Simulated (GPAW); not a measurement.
Two runs on BN (R3m).

```
B N
1.0
     1.25112    0.72234    3.37293
    -1.25112    0.72234    3.37293
     0.00000   -1.44467    3.37293
B N
1 1
Direct
  0.99967 0.99967 0.99967
  0.33276 0.33276 0.33276
```

The cell and positions are those that the Materials Project relaxed with its own functionals (PBE, PBE+U or r2SCAN), kept fixed. This is not the form that BN usually takes at ambient conditions.

The first (GPAW, G0W0 on LDA, PAW, 8×8×8 mesh, 76 bands, screening to 150 eV, Godby-Needs plasmon pole) moved the gap on the mesh from 4.11 eV to 5.76 eV.

Q: What gap does the second give (GPAW, G0W0 with rALDA vertex on LDA, PAW, 8×8×8 mesh, 35 bands, screening to 90 eV, Godby-Needs plasmon pole)?

5.82 eV, that is +0.06 eV from the first. 

These stock PAW sets were not made for GW.

Wall times in the study that this comes from, which may hold more runs than are used here (GPAW, LDA, BN, 2 atoms, k-mesh 8×8×8, cutoff 600 eV), all on 4 MPI ranks of Intel Xeon Platinum 8488C (Sapphire Rapids), shared host:

| run | bands | screening cutoff | frequencies | wall time |
| --- | --- | --- | --- | --- |
| states at fixed density | 86 | – | – | 10 s |
| GW | 76 | 150 eV | plasmon pole | 10 min |
| GW | 35 | 90 eV | plasmon pole | 3.4 min |

Each time is that of one step. Some steps read the files of earlier runs, which need not all be listed here.

[Paths, hosts, dates, memory and timing lines, banners, echoed tables and standing remarks are left out of the program output.]

[Logs are printed without paths, hosts, clocks, repeated set-up lines and the standing remarks that a program may print on its own settings, such as how far it seeks lower states.]

[Runs of the session that timed out or met a known fault of the program may be left out.]

[Hosts, paths, dates, database ids (printed as entryN), source tags and the programs' standing remarks are cut or masked in the printed files.]
